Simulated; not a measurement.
**Cost against accuracy in the optics of HfZrBr2 (model structure)**

Aim: to see which settings the spectrum of HfZrBr2 (model structure) depends on, and what each costs. The cell was made here by substitution or stacking, whether or not such a phase is known.

Method: DFT, PBE, plane-wave PAW, default files, scalar-relativistic, independent-particle optical response without local fields.

**1. Starting point**

The cell holds 4 atoms: 1 Hf, 1 Zr and 2 Br. Cell: a = 3.454 Å, b = 3.454 Å, c = 36.483 Å, α = 90.0°, β = 90.0°, γ = 120.0°. The Zr of the upper face replaced by Hf in a single layer of ZrBr. Vacuum lies along c. The height across the vacuum is the one that the program set for its solve, not the one typed.

**2. Relaxation**

The structure was built or cut out here, so it is relaxed before any spectrum is computed.

This step: DFT, PBE, plane-wave PAW, default files, scalar-relativistic, relaxation.

input.yaml

```yaml
crystal:
  lattice:
    - [3.45438715, 0.0, 0.0]
    - [-1.72719358, 2.99158703, 0.0]
    - [0.0, 0.0, 22.34130055]
  atoms:
    - { symbol: Hf, position: [0.0, 0.0, 0.55520949] }
    - { symbol: Zr, position: [0.33333333, 0.66666667, 0.44479051] }
    - { symbol: Br, position: [0.0, 0.0, 0.35808121] }
    - { symbol: Br, position: [0.33333333, 0.66666667, 0.64191879] }
  periodic: [true, true, false]
kpoints:
  mp_grid: { grid: [9, 9, 1] }
scf:
  occupations: { method: fermi_dirac, width: 0.05 }
hamiltonian:
  xc: pbe
  pseudopotentials: { kind: paw }
output:
  forces: true
  stress: true
relax:
  f_tol: 0.02
  max_steps: 50
  cell: {}
```

Command:

```bash
$ dft run input.yaml --threads 4 --pin off --max-ram 8192MiB --backend cpu --events-out ev --progress --plain --runs-dir out
```

Numbers of over 12 decimals in the logs are rounded to 6 here.

The program printed:

```text
[...]
cell:  # Å, volume = 372.1801 Å³
    - [3.432166, 2.8681818261122077e-9, 0]
    - [-1.716083, 2.972343, 0]
    - [0, 0, 36.482601]
  atoms:
    - { symbol: Hf, position: [-1.8780531124734765e-17, -1.3840705849060272e-19, 0.339387] }
    - { symbol: Zr, position: [0.333333, 0.666667, 0.272731] }
    - { symbol: Br, position: [-1.842286249245427e-17, 0, 0.219462] }
    - { symbol: Br, position: [0.333333, 0.666667, 0.393185] }
[key lines of the parts left out:]
SCF converged after 7 iterations
Free energy (F): -25475.171618 eV
Fermi energy:    -3.998456 eV
P = ½ c Tr σ = -0.0088 N/m
```

The job ended after 7.7 s (4 threads of AMD EPYC 9R45, shared host; peak memory 0.8 GiB; 28 s of CPU time).

With the open boundary the program solves in a cell lengthened to 36.5 Å along the normal; volumes below are of that cell.

The steps of the relaxation:

```csv
step,energy less that of the first step (eV),largest force component (eV/Å),volume (Å³)
1,0.0000,0.3756,377.01
2,0.2860,2.4248,369.38
3,-0.0077,0.1566,369.98
4,-0.0108,0.0508,372.18
5,-0.0110,0.0045,372.18
6*,-0.0108,0.0045,372.18
```

Relaxation steps marked * repeat the geometry before them on a plane-wave basis chosen anew for their cell, so energy and pressure can jump there. Relaxation step 2 was tried and not accepted.

Forces are held to the 6 operations that the run works with; a distortion that breaks them can't arise in this run.

```csv
cell as run,before,after,change
a (Å),3.454,3.432,-0.6 %
b (Å),3.454,3.432,-0.6 %
```

The atoms that moved most (Å, along periodic axes as changes of fractional coordinates times the final cell, across vacuum about the mean position):

```csv
atom,dx,dy,dz,length
Hf1,0.000,0.000,-0.022,0.022
Zr2,0.000,0.000,0.013,0.013
Br3,0.000,0.000,0.007,0.007
```

Final coordinates:

```xyz
4
Lattice="3.4322 0.0000 0.0000 -1.7161 2.9723 0.0000 0.0000 0.0000 36.4826" Properties=species:S:1:pos:R:3
Hf    0.0000    0.0000   12.3817
Zr    0.0000    1.9816    9.9499
Br    0.0000    0.0000    8.0065
Br    0.0000    1.9816   14.3444
```

The relaxation ends with a largest force component of 0.0045 eV/Å.

**3. Spectrum**

With the density converged, the vertical transitions are summed over the zone.

This step: DFT, PBE, plane-wave PAW, default files, scalar-relativistic, independent-particle optical response without local fields.

input.yaml

```yaml
crystal:
  lattice:
    - [3.4321663695, 2.9e-09, 0.0]
    - [-1.7160831872, 2.9723432645, 0.0]
    - [0.0, 0.0, 36.4826013643]
  atoms:
    - { symbol: Hf, position: [0.0, 0.0, 0.3393871235] }
    - { symbol: Zr, position: [0.3333333333, 0.6666666667, 0.2727308809] }
    - { symbol: Br, position: [0.0, 0.0, 0.2194617628] }
    - { symbol: Br, position: [0.3333333333, 0.6666666667, 0.3931848995] }
  periodic: [true, true, false]
kpoints:
  mp_grid: { grid: [12, 12, 1] }
scf:
  occupations: { method: fermi_dirac, width: 0.05 }
hamiltonian:
  xc: pbe
  pseudopotentials: { kind: paw }
output:
  optics:
    e_range: [0, 15]
    de: 0.05
    sigma: 0.15
    drude_damping: 0.05
    nscf_kmesh: { grid: [21, 21, 1] }
    bands: { spectra_wanted_up_to: 15 }
```

The program printed:

```text
[...]
Crystal: 4 atoms, lattice volume = 372.180 Å³
Basis set: ecut = 420 eV, 7237 PW (Γ)
Bands: 32, of which v1, the nominal top of the filled ones, is band 26 counted from 1 (25 counted from 0)
[...]
k-points: 19 of 144 (time reversal used)
[...]
SCF 1 converged in 14 iterations: F = -25475.171058 eV  dr2 = 1.73e-12
[...]
SCF converged after 14 iterations
Free energy (F): -25475.171058 eV
[...]
Fermi energy:    -3.976405 eV
[...]
(head of the table of spectra)
# intraband_term = drude
# n_periodic_directions = 2
# eps1_interband_at_0(xx yy zz xy xz yz) = 11.797394 11.797394 4.084700 0.000000 -0.000000 -0.000000
# eps1_interband_at_0_completed(xx yy zz) = 11.807070 11.807070 4.093772
# k_sum = mesh_cells
# eps2_relative_error = 0.0024
# drude_weight_relative_error = 0.0079
# eps1_interband_at_0_relative_error = 0.0220
# f_sum_interband_n_eff(xx yy zz) = 34.429597 34.429597 34.983080
# f_sum_interband_n_eff_momentum_only(xx yy zz) = 31.744967 31.744967 32.212459
# fermi_ev = -3.980751
# fermi_mp_grid = 21 21 1
# fermi_mp_shift = 0 0 0
# occupation_method = fermi_dirac
# smearing_width_ev = 5e-2
# drude_damping_ev = 5e-2
# drude_plasma_energy_squared_ev2(xx yy zz xy xz yz) = 1.618012 1.618012 0.000000 0.000000 0.000000 0.000000
# drude_plasma_energy_ev(xx yy zz) = 1.272011 1.272011 0.000000
# f_sum_intraband_n_eff(xx yy zz) = 0.436737 0.436737 0.000000
# f_sum_n_eff(xx yy zz) = 34.866334 34.866334 34.983080 of n_electrons = 52.000000
```

It took 70 s on 4 threads; peak memory 2.3 GiB; 4.4 min of CPU time.

Numbers from this step:

| Quantity | Value |
| --- | --- |
| strongest absorbance peak | 4.330 eV |
| peak absorbance | 19.01 % |
| bands summed | 118 |
| spectra valid up to | 24.26 eV |
| program's estimate of the k-sum error in Im epsilon | 0.24 % |
| electrons in the f-sum | 34.87 |

Table of absorbance of the free sheet, E ∥ x or y by photon energy; read off at these points:

```csv
photon energy (eV),"absorbance of the free sheet, E ∥ x or y (%)"
0.500,3.17
0.750,5.08
1.000,9.20
1.250,8.72
1.500,8.70
1.750,15.0
2.000,13.0
2.250,8.08
2.500,6.96
2.750,5.45
3.000,5.43
3.250,6.28
3.500,6.62
3.750,9.06
4.000,11.5
4.250,18.0
4.350,18.9
4.500,15.3
4.750,9.64
5.000,9.97
5.250,8.63
5.500,10.8
5.750,12.8
6.000,14.3
6.250,14.5
6.500,14.1
6.750,13.3
7.000,14.9
7.200,17.0
7.250,16.9
7.500,15.4
7.750,15.5
8.000,13.8
8.250,15.1
8.500,17.7
8.750,14.8
9.000,13.5
9.250,12.6
9.500,11.7
9.750,13.0
10.000,16.9
10.250,15.2
10.500,16.6
10.650,17.5
10.750,16.9
11.000,14.9
11.250,12.6
11.500,12.3
11.750,14.4
12.000,15.4
12.250,14.1
12.500,14.6
12.750,13.4
13.000,12.6
13.250,12.3
13.500,11.9
13.750,11.1
14.000,10.9
14.250,10.8
14.500,9.53
14.750,8.08
15.000,7.13
```

**4. Settings drawn wide**

A setting or two is moved away from the usual value to see whether the spectrum cares.

This step: DFT, RPBE, plane-wave PAW, default files, scalar-relativistic, independent-particle optical response without local fields.

input.yaml: that of step 3 with these lines changed.

```diff
@@ -15,4 +15,5 @@
   occupations: { method: fermi_dirac, width: 0.05 }
+  initial_density: { chi_scale: 0.3 }
 hamiltonian:
-  xc: pbe
+  xc: rpbe
   pseudopotentials: { kind: paw }
@@ -26 +27,3 @@
     bands: { spectra_wanted_up_to: 15 }
+basis:
+  ecutwfc: "800 eV"
```

The program printed:

```text
[...]
Crystal: 4 atoms, lattice volume = 372.180 Å³
Basis set: ecut = 800 eV, 18979 PW (Γ)
Bands: 32, of which v1, the nominal top of the filled ones, is band 26 counted from 1 (25 counted from 0)
[...]
k-points: 19 of 144 (time reversal used)
[...]
SCF 1 converged in 25 iterations: F = -25506.872086 eV  dr2 = 1.14e-12
[...]
SCF converged after 25 iterations
Free energy (F): -25506.872086 eV
[...]
Fermi energy:    -3.860197 eV
[...]
(head of the table of spectra)
# intraband_term = drude
# n_periodic_directions = 2
[...]
# eps1_interband_at_0_completed(xx yy zz) = 11.563457 11.563457 4.075591
# k_sum = mesh_cells
# eps2_relative_error = 0.0023
# drude_weight_relative_error = 0.0081
# eps1_interband_at_0_relative_error = 0.0220
# f_sum_interband_n_eff(xx yy zz) = 34.475307 34.475307 35.021436
# f_sum_interband_n_eff_momentum_only(xx yy zz) = 31.773451 31.773451 32.230752
# fermi_ev = -3.864521
# fermi_mp_grid = 21 21 1
# fermi_mp_shift = 0 0 0
# occupation_method = fermi_dirac
# smearing_width_ev = 5e-2
# drude_damping_ev = 5e-2
[...]
# drude_plasma_energy_ev(xx yy zz) = 1.269769 1.269769 0.000000
# f_sum_intraband_n_eff(xx yy zz) = 0.435199 0.435199 0.000000
# f_sum_n_eff(xx yy zz) = 34.910507 34.910507 35.021436 of n_electrons = 52.000000
```

Wall time 3.1 min (4 threads); peak memory 5.1 GiB; 12 min of CPU time.

Numbers from this step:

```
strongest absorbance peak                           : 4.357 eV
peak absorbance                                     : 18.93 %
bands summed                                        : 119
spectra valid up to                                 : 24.25 eV
program's estimate of the k-sum error in Im epsilon : 0.23 %
electrons in the f-sum                              : 34.91
```

The runs together. Table of absorbance of the free sheet by photon energy; read off at these points:

```csv
photon energy (eV),base run (%),settings drawn wide (%)
0.500,3.17,3.13
0.750,5.08,4.97
1.000,9.20,9.08
1.250,8.72,8.69
1.500,8.70,8.38
1.750,15.0,14.7
2.000,13.0,13.5
2.250,8.08,8.13
2.500,6.96,7.06
2.750,5.45,5.49
3.000,5.43,5.41
3.250,6.28,5.85
3.500,6.62,6.66
3.750,9.06,8.71
4.000,11.5,10.9
4.250,18.0,17.2
4.350,18.9,18.9
4.500,15.3,16.2
4.750,9.64,9.75
5.000,9.97,9.79
5.250,8.63,8.56
5.500,10.8,10.3
5.750,12.8,12.2
6.000,14.3,13.5
6.250,14.5,14.3
6.500,14.1,13.5
6.750,13.3,13.3
7.000,14.9,14.1
7.200,17.0,16.5
7.250,16.9,16.5
7.500,15.4,15.6
7.750,15.5,15.4
8.000,13.8,13.7
8.250,15.1,14.7
8.500,17.7,17.7
8.750,14.8,15.1
9.000,13.5,13.9
9.250,12.6,13.1
9.500,11.7,11.5
9.750,13.0,11.8
10.000,16.9,16.4
10.250,15.2,16.3
10.500,16.6,16.9
10.650,17.5,17.9
10.750,16.9,17.3
11.000,14.9,14.0
11.250,12.6,13.0
11.500,12.3,12.3
11.750,14.4,14.4
12.000,15.4,15.4
12.250,14.1,14.7
12.500,14.6,15.2
12.750,13.4,13.8
13.000,12.6,12.9
13.250,12.3,12.4
13.500,11.9,12.3
13.750,11.1,11.3
14.000,10.9,11.1
14.250,10.8,11.2
14.500,9.53,9.65
14.750,8.08,8.14
15.000,7.13,7.17
```

The strongest peak goes from 4.33 to 4.36 eV, at 2.6 times the base run's time.

**5. A changed input**

In this try the input is made faulty on purpose, to show what that does.

This step: DFT, PBE, plane-wave PAW, default files, scalar-relativistic, independent-particle optical response without local fields.

input.yaml: that of step 4 with these lines changed.

```diff
@@ -15,5 +15,5 @@
   occupations: { method: fermi_dirac, width: 0.05 }
-  initial_density: { chi_scale: 0.3 }
+  max_iter: 3
 hamiltonian:
-  xc: rpbe
+  xc: pbe
   pseudopotentials: { kind: paw }
@@ -27,3 +27 @@
     bands: { spectra_wanted_up_to: 15 }
-basis:
-  ecutwfc: "800 eV"
```

The program printed:

```text
Engine: dft, x86_64-unknown-linux-gnu
Pseudopotentials: kind: paw
Pseudopotential: Hf, paw, valence charge 26, recommended cutoff 420 eV (normal), Hf.paw
Pseudopotential: Zr, paw, valence charge 12, recommended cutoff 420 eV (normal), Zr.paw
Pseudopotential: Br, paw, valence charge 7, recommended cutoff 420 eV (normal), Br.paw
Functional definition: PBE
  parameter kappa = 0.804
  parameter beta = 0.066725
  exchange = pbe_x(kappa = kappa, mu = beta*pi^2/3)
  correlation = pbe_c(beta = beta)
Crystal: 4 atoms, lattice volume = 372.180 Å³
Basis set: ecut = 420 eV, 7237 PW (Γ)
Bands: 32, of which v1, the nominal top of the filled ones, is band 26 counted from 1 (25 counted from 0)
Symmetry: 6 space group operations
Space group: P3m1 (ITA 156), of the structure as read, at distance tolerance 7.2e-5 Å
k-points: 19 of 144 (time reversal used)
Non-local potential: Hf, projectors of the file, l = 0: 3, l = 1: 2, l = 2: 2, l = 3: 3
Non-local potential: Zr, projectors of the file, l = 0: 3, l = 1: 2, l = 2: 2, l = 3: 2
Non-local potential: Br, projectors of the file, l = 0: 2, l = 1: 2, l = 2: 2
PAW form: soft (Blöchl's): semilocal exchange-correlation on the pseudo side does not see the compensation charge
PAW one-centre angular grid: Hf, 590 points (default); XC on 64 Gauss nodes
PAW one-centre angular grid: Zr, 590 points (default); XC on 64 Gauss nodes
PAW one-centre angular grid: Br, 110 points (default); XC on 64 Gauss nodes
Initial density: superposition of atomic densities (neutral atoms: chi_scale 0, normalization atom), corrected by the library's trained network
Initial wavefunctions: pseudopotential atomic-orbital guess
Functional: x = pbe(κ = 0.804, μ = 0.219515), c = pbe(β = 0.066725)
SCF iter   1: F=—  HF=-25475.181290 eV  |F-HF|=—  |Δ(HF+E_count)|=         —  Δρ=2.36e-3  dr2=1.50e-1  ethr=1.77e-3  ⟨swp⟩=10.7  Hψ=9690  notcnv=0
preconditioner: auto → LDOS  [metal: Δε(μ)=0.002 eV  Ē_g=10.710 eV  σ=0.050 eV  W_gap=0.01  n_scr=22 (ndim 8)  ℏωp=11.5 eV  f_vac=0.727  D(μ)=2.85/eV (n_scr^D=12)  β→1.0]
SCF iter   2: F=—  HF=-25475.187238 eV  |F-HF|=—  |Δ(HF+E_count)|=   5.95e-3  Δρ=2.05e-3  dr2=8.76e-2  ethr=2.88e-4  ⟨swp⟩=9.7  Hψ=5234  notcnv=0
SCF iter   3: F=—  HF=-25475.170967 eV  |F-HF|=—  |Δ(HF+E_count)|=   1.63e-2  Δρ=4.31e-4  dr2=3.25e-3  ethr=1.68e-4  ⟨swp⟩=9.4  Hψ=5022  notcnv=0
Error: did not converge after 3 iterations: dr2 = 3.25e-3 (threshold 1.00e-11), under the density mixer `msr1`, which `scf.mixing.algorithm: auto` chose by the deck's other keys (type `scf.mixing.algorithm: msr1` to keep it); raise `scf.max_iter`, which need not help a stalled SCF, or adjust the mixing (`scf.mixing`) or, under a smearing, its width (`scf.occupations.width`, in either direction: another width is another result); this SCF holds its density and magnetisation to the symmetry operations that it keeps, and cannot end on a state that breaks one of them: if the state sought breaks one, re-run with `crystal.symmetry.detect: [rest of the remark cut]
```

Wall time 1.9 s (4 threads); peak memory 0.74 GiB.

The run stopped without converging, so none of its numbers is a property of the system.

The program's message: “Error: did not converge after 3 iterations: dr2 = 3.25e-3 (threshold 1.00e-11), under the density mixer `msr1`, which `scf.mixing.algorithm: auto` chose by the deck's other keys (type `scf.mixing.algo …”

The fault put into the input: too few SCF iterations.

The cure is to go back to the base run's input.

**6. Functional r2SCAN**

r2SCAN is a meta-GGA; through the kinetic-energy density it tends to open gaps somewhat over a GGA.

This step: DFT, r2SCAN, plane-wave PAW, default files, scalar-relativistic, independent-particle optical response without local fields.

input.yaml: that of step 5 with these lines changed.

```diff
@@ -15,5 +15,4 @@
   occupations: { method: fermi_dirac, width: 0.05 }
-  max_iter: 3
 hamiltonian:
-  xc: pbe
+  xc: r2scan
   pseudopotentials: { kind: paw }
```

The program printed:

```text
[...]
Crystal: 4 atoms, lattice volume = 372.180 Å³
Basis set: ecut = 500 eV, 9505 PW (Γ), exchange–correlation on 108×108×1080 points (64 copies of the dense FFT grid, shifted against one another)
Bands: 32, of which v1, the nominal top of the filled ones, is band 26 counted from 1 (25 counted from 0)
[...]
k-points: 19 of 144 (time reversal used)
[...]
SCF 1 converged in 15 iterations: F = -25517.907060 eV  dr2 = 2.33e-12
[...]
SCF converged after 15 iterations
Free energy (F): -25517.907060 eV
[...]
Fermi energy:    -4.033003 eV
[...]
(head of the table of spectra)
# intraband_term = drude
# n_periodic_directions = 2
[...]
# eps1_interband_at_0_completed(xx yy zz) = 10.195954 10.195954 3.842259
# k_sum = mesh_cells
# eps2_relative_error = 0.0024
# drude_weight_relative_error = 0.0088
# eps1_interband_at_0_relative_error = 0.0221
# f_sum_interband_n_eff(xx yy zz) = 35.949364 35.949364 36.534828
# f_sum_interband_n_eff_momentum_only(xx yy zz) = 30.383745 30.383745 30.821343
# fermi_ev = -4.037494
# fermi_mp_grid = 21 21 1
# fermi_mp_shift = 0 0 0
# occupation_method = fermi_dirac
# smearing_width_ev = 5e-2
# drude_damping_ev = 5e-2
[...]
# drude_plasma_energy_ev(xx yy zz) = 1.291856 1.291856 0.000000
# f_sum_intraband_n_eff(xx yy zz) = 0.450471 0.450471 0.000000
# f_sum_n_eff(xx yy zz) = 36.399835 36.399835 36.534828 of n_electrons = 52.000000
```

It took 2.1 min on 4 threads; peak memory 3.3 GiB; 7.9 min of CPU time.

Read-outs, printed or worked out from the files:

```
strongest absorbance peak                           : 4.742 eV
peak absorbance                                     : 19.45 %
bands summed                                        : 118
spectra valid up to                                 : 24.78 eV
program's estimate of the k-sum error in Im epsilon : 0.24 %
electrons in the f-sum                              : 36.40
```

The absorbance of the free sheet has structure finer than the step of the table below, so its rows give means over 0.5 eV, whole bins alone (the curve runs from 0.3 to 15 eV). Peaks (eV: height): base run 1.85: 16.0, 4.35: 18.9, 6.15: 15.1, 7.20: 17.0, 8.50: 17.7, 10.65: 17.5, 12.00: 15.4; functional r2SCAN 2.05: 16.4, 4.75: 19.4, 6.65: 14.6, 7.80: 16.0, 9.10: 17.8, 11.35: 17.7, 13.25: 15.7.

The runs together. Absorbance of the free sheet against photon energy; means over each step:

```csv
photon energy (eV),base run (%),functional r2SCAN (%)
1.0,8.21,7.04
1.5,10.1,7.94
2.0,12.6,13.9
2.5,6.75,8.16
3.0,5.58,5.68
3.5,7.06,5.30
4.0,12.4,7.71
4.5,14.9,13.5
5.0,9.53,13.2
5.5,10.6,8.91
6.0,14.1,9.69
6.5,13.9,13.2
7.0,15.0,13.3
7.5,15.7,13.8
8.0,14.4,15.6
8.5,16.6,14.1
9.0,13.6,16.4
9.5,12.0,14.6
10.0,15.7,12.2
10.5,16.4,13.8
11.0,14.9,16.5
11.5,12.8,16.9
12.0,14.9,14.2
12.5,14.2,14.9
13.0,12.6,15.5
13.5,11.9,14.3
14.0,11.0,12.8
14.5,9.46,11.9
```

The strongest peak goes from 4.33 to 4.74 eV, at 1.8 times the base run's time.

(Part 1 of 2 ends here.)

[Logs are printed without paths, hosts, clocks, repeated set-up lines and the standing remarks that a program may print on its own settings, such as how far it seeks lower states.]

[Hosts, paths, dates, database ids (printed as entryN), source tags and the programs' standing remarks are cut or masked in the printed files.]
